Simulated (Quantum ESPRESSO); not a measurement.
# H4IN (P4/nmm): modes at Γ and the response to a field, part 3 of 3

Aim: the zone-centre modes of H4IN (P4/nmm).

Quantum ESPRESSO 7.5; DFT LDA, scalar-relativistic, plane waves, PseudoDojo norm-conserving pseudopotentials.

So far. Step 5 (Linear response at Γ): The acoustic modes at Γ come out as far as 1.4 cm⁻¹ from zero, where they should vanish, a small numerical error; the Born charges miss their sum rule by 0.17 e, too much: mesh or cutoff is short for the field response. Step 6 (Modes with the sum rule): The rule moves no optical mode by more than 0.1 cm⁻¹. The relaxed cell has a = 5.905, c = 4.246 Å (conventional setting).

## 7. The LO-TO splitting (1 0 0) (continued)

Zone-centre frequencies as printed; negative means imaginary. Modes:

| mode | frequency (cm⁻¹) |
| --- | --- |
| 1 | 0 |
| 2 | 0 |
| 3 | 0 |
| 4 | 57.52 |
| 5 | 57.52 |
| 6 | 61.09 |
| 7 | 151 |
| 8 | 166.2 |
| 9 | 169.9 |
| 10 | 181.8 |
| 11 | 181.8 |
| 12 | 212.6 |
| 13 | 365.6 |
| 14 | 365.7 |
| 15 | 365.7 |
| 16 | 372 |
| 17 | 372.1 |
| 18 | 384.2 |
| 19 | 1349 |
| 20 | 1358 |
| 21 | 1360 |
| 22 | 1360 |
| 23 | 1365 |
| 24 | 1378 |
| 25 | 1577 |
| 26 | 1595 |
| 27 | 1608 |
| 28 | 1611 |
| 29 | 2986 |
| 30 | 2995 |
| 31 | 3006 |
| 32 | 3006 |
| 33 | 3006 |
| 34 | 3007 |
| 35 | 3061 |
| 36 | 3087 |

The field moves 4 modes; the highest of them now lies at 3087 cm⁻¹, where the highest that moved away lay at 3006.

## 8. The LO-TO splitting (0 0 1)

dynmat.in reads:

```
 &input
    fildyn='g.dyn',
    asr='crystal',
    fileig='dynmat.eig',
    q(1)=0.0,
    q(2)=0.0,
    q(3)=1.0,
 /
```

Command:

```
$ dynmat.x -in dynmat.in > dynmat.out
```

The log of the run:

```text
[banners, grids, parts of the stress and lines that vanish by symmetry left out]
[banner, memory and clock lines left out]
Program DYNMAT v.7.5

     Reading Dynamical Matrix from file g.dyn
     ...Force constants read
     ...epsilon and Z* read
     Acoustic Sum Rule: || Z*(ASR) - Z*(orig)|| =    4.991697E-02
     Acoustic Sum Rule: ||dyn(ASR) - dyn(orig)||=    1.045413E-05

     Polarizability (A^3 units)
     multiply by 0.526287 for Clausius-Mossotti correction
        31.942940    0.000000    0.000000
         0.000000   31.942940    0.000000
         0.000000    0.000000   31.569215

     IR activities are in (D/A)^2/amu units

# mode   [cm-1]    [THz]      IR
    1     -0.00   -0.0000    0.0000
    2     -0.00   -0.0000    0.0000
    3      0.00    0.0000    0.0000
    4     57.52    1.7245    0.0000
    5     57.52    1.7245    0.0000
    6     61.09    1.8313    0.0000
    7    150.98    4.5262    0.0000
    8    166.17    4.9818    4.8317
    9    166.17    4.9818    4.8317
   10    181.78    5.4497    0.0000
   11    181.78    5.4497    0.0000
   12    210.90    6.3227    3.7885
   13    365.57   10.9594    0.0000
   14    365.71   10.9637    0.0000
[...]
30   2994.97   89.7869    0.0000
   31   3005.99   90.1173    0.0000
   32   3005.99   90.1173    0.0000
   33   3006.18   90.1230  126.8663
   34   3006.18   90.1230  126.8663
   35   3007.28   90.1561    0.0000
   36   3120.87   93.5612   94.6055

[end of the log left out, with the tail of the file of modes that dynmat.x writes under the same name]
```

The job ended after 0.49 s (1 thread of Arm Neoverse V2, shared host).

Numbers from this step:

| Item | Value |
| --- | --- |
| highest mode moved by the LO-TO term | 3121 cm⁻¹ |

Zone-centre frequencies as printed; negative means imaginary. Modes:

| mode | frequency (cm⁻¹) |
| --- | --- |
| 1 | 0 |
| 2 | 0 |
| 3 | 0 |
| 4 | 57.52 |
| 5 | 57.52 |
| 6 | 61.09 |
| 7 | 151 |
| 8 | 166.2 |
| 9 | 166.2 |
| 10 | 181.8 |
| 11 | 181.8 |
| 12 | 210.9 |
| 13 | 365.6 |
| 14 | 365.7 |
| 15 | 365.7 |
| 16 | 372 |
| 17 | 372 |
| 18 | 384.2 |
| 19 | 1349 |
| 20 | 1358 |
| 21 | 1358 |
| 22 | 1360 |
| 23 | 1360 |
| 24 | 1387 |
| 25 | 1577 |
| 26 | 1595 |
| 27 | 1608 |
| 28 | 1611 |
| 29 | 2986 |
| 30 | 2995 |
| 31 | 3006 |
| 32 | 3006 |
| 33 | 3006 |
| 34 | 3006 |
| 35 | 3007 |
| 36 | 3121 |

The field moves 3 modes; the highest of them now lies at 3121 cm⁻¹, where the highest that moved away lay at 3061.

## 9. Modes along a direction of q (1 1 1)

dynmat.in reads:

```
 &input
    fildyn='g.dyn',
    asr='crystal',
    fileig='dynmat.eig',
    q(1)=1.0,
    q(2)=1.0,
    q(3)=1.0,
 /
```

Command:

```
$ dynmat.x -in dynmat.in > dynmat.out
```

The log of the run:

```text
[banners, grids, parts of the stress and lines that vanish by symmetry left out]
[banner, memory and clock lines left out]
Program DYNMAT v.7.5

     Reading Dynamical Matrix from file g.dyn
     ...Force constants read
     ...epsilon and Z* read
     Acoustic Sum Rule: || Z*(ASR) - Z*(orig)|| =    4.991697E-02
     Acoustic Sum Rule: ||dyn(ASR) - dyn(orig)||=    1.045413E-05

     Polarizability (A^3 units)
     multiply by 0.526287 for Clausius-Mossotti correction
        31.942940    0.000000    0.000000
         0.000000   31.942940    0.000000
         0.000000    0.000000   31.569215

     IR activities are in (D/A)^2/amu units

# mode   [cm-1]    [THz]      IR
    1     -0.00   -0.0000    0.0000
    2     -0.00   -0.0000    0.0000
[...]
35   3036.46   91.0308  115.3696
   36   3105.03   93.0866  106.2885

[end of the log left out, with the tail of the file of modes that dynmat.x writes under the same name]
```

Wall time 0.49 s (1 thread).

This step gave:

| Item | Value |
| --- | --- |
| highest mode moved by the LO-TO term | 3105 cm⁻¹ |

Zone-centre frequencies as printed; negative means imaginary. Modes:

| mode | frequency (cm⁻¹) |
| --- | --- |
| 1 | 0 |
| 2 | 0 |
| 3 | 0 |
| 4 | 57.52 |
| 5 | 57.52 |
| 6 | 61.09 |
| 7 | 151 |
| 8 | 166.2 |
| 9 | 168.7 |
| 10 | 181.8 |
| 11 | 181.8 |
| 12 | 212 |
| 13 | 365.6 |
| 14 | 365.7 |
| 15 | 365.7 |
| 16 | 372 |
| 17 | 372.1 |
| 18 | 384.2 |
| 19 | 1349 |
| 20 | 1358 |
| 21 | 1360 |
| 22 | 1360 |
| 23 | 1362 |
| 24 | 1382 |
| 25 | 1577 |
| 26 | 1595 |
| 27 | 1608 |
| 28 | 1611 |
| 29 | 2986 |
| 30 | 2995 |
| 31 | 3006 |
| 32 | 3006 |
| 33 | 3006 |
| 34 | 3007 |
| 35 | 3036 |
| 36 | 3105 |

The field moves 7 modes; the highest of them now lies at 3105 cm⁻¹, where the highest that moved away lay at 3061.

## 10. What came out

* space group after relaxation: P4/nmm
* volume per atom: 12.3 Å³
* gap on the k-mesh: 3.78 eV
* highest optical zone-centre mode (no LO-TO term): 3061 cm⁻¹
* lowest optical zone-centre mode: 57.5 cm⁻¹
* highest mode moved by the LO-TO term (probably not converged in the k mesh): 3121 cm⁻¹
* mean high-frequency dielectric constant (probably not converged in the k mesh): 3.70
* largest Born charge in size (third of the trace) (probably not converged in the k mesh): 1.27 e
* mean static dielectric constant (probably not converged in the k mesh): 6.31
* imaginary optical modes at the zone centre (no q mesh in this session): none

What this shows: At the LDA level the optical modes of H4IN (P4/nmm) at the zone centre (no LO-TO term) run from 58 to 3061 cm⁻¹. Along the directions run, the highest mode that the macroscopic field moves lies at 3121 cm⁻¹. Lattice motion raises the mean dielectric constant from 3.700 to 6.310. The Born charges miss their sum rule by 0.17 e, a sign that the k mesh or the cutoff is short for the field response. ε∞, the Born charges and what follows from them are probably not converged in the k mesh. Of the 33 optical modes, 17 are Raman active alone, 11 are infrared active alone and 5 are silent; inversion symmetry keeps the two sets apart. Left out of this account: PBE with PseudoDojo NC, since its response did not finish; PBEsol with PseudoDojo NC, since it is gradient-corrected and no frozen-mode check or second program bears its response out. What is said of the levels holds for those shown. These are harmonic frequencies at zero temperature: anharmonic shifts and linewidths and thermal expansion are left out. Spin-orbit coupling is left out, which can matter for the heavy elements here. The structure comes from a database and need not be the phase that is stable at ambient conditions.

[Host names and launcher messages were left out of these logs when they were recorded.]

[Logs are printed without paths, hosts, clocks, repeated set-up lines and the standing remarks that a program may print on its own settings, such as how far it seeks lower states.]

[Hosts, paths, dates, database ids (printed as entryN), source tags and the programs' standing remarks are cut or masked in the printed files.]
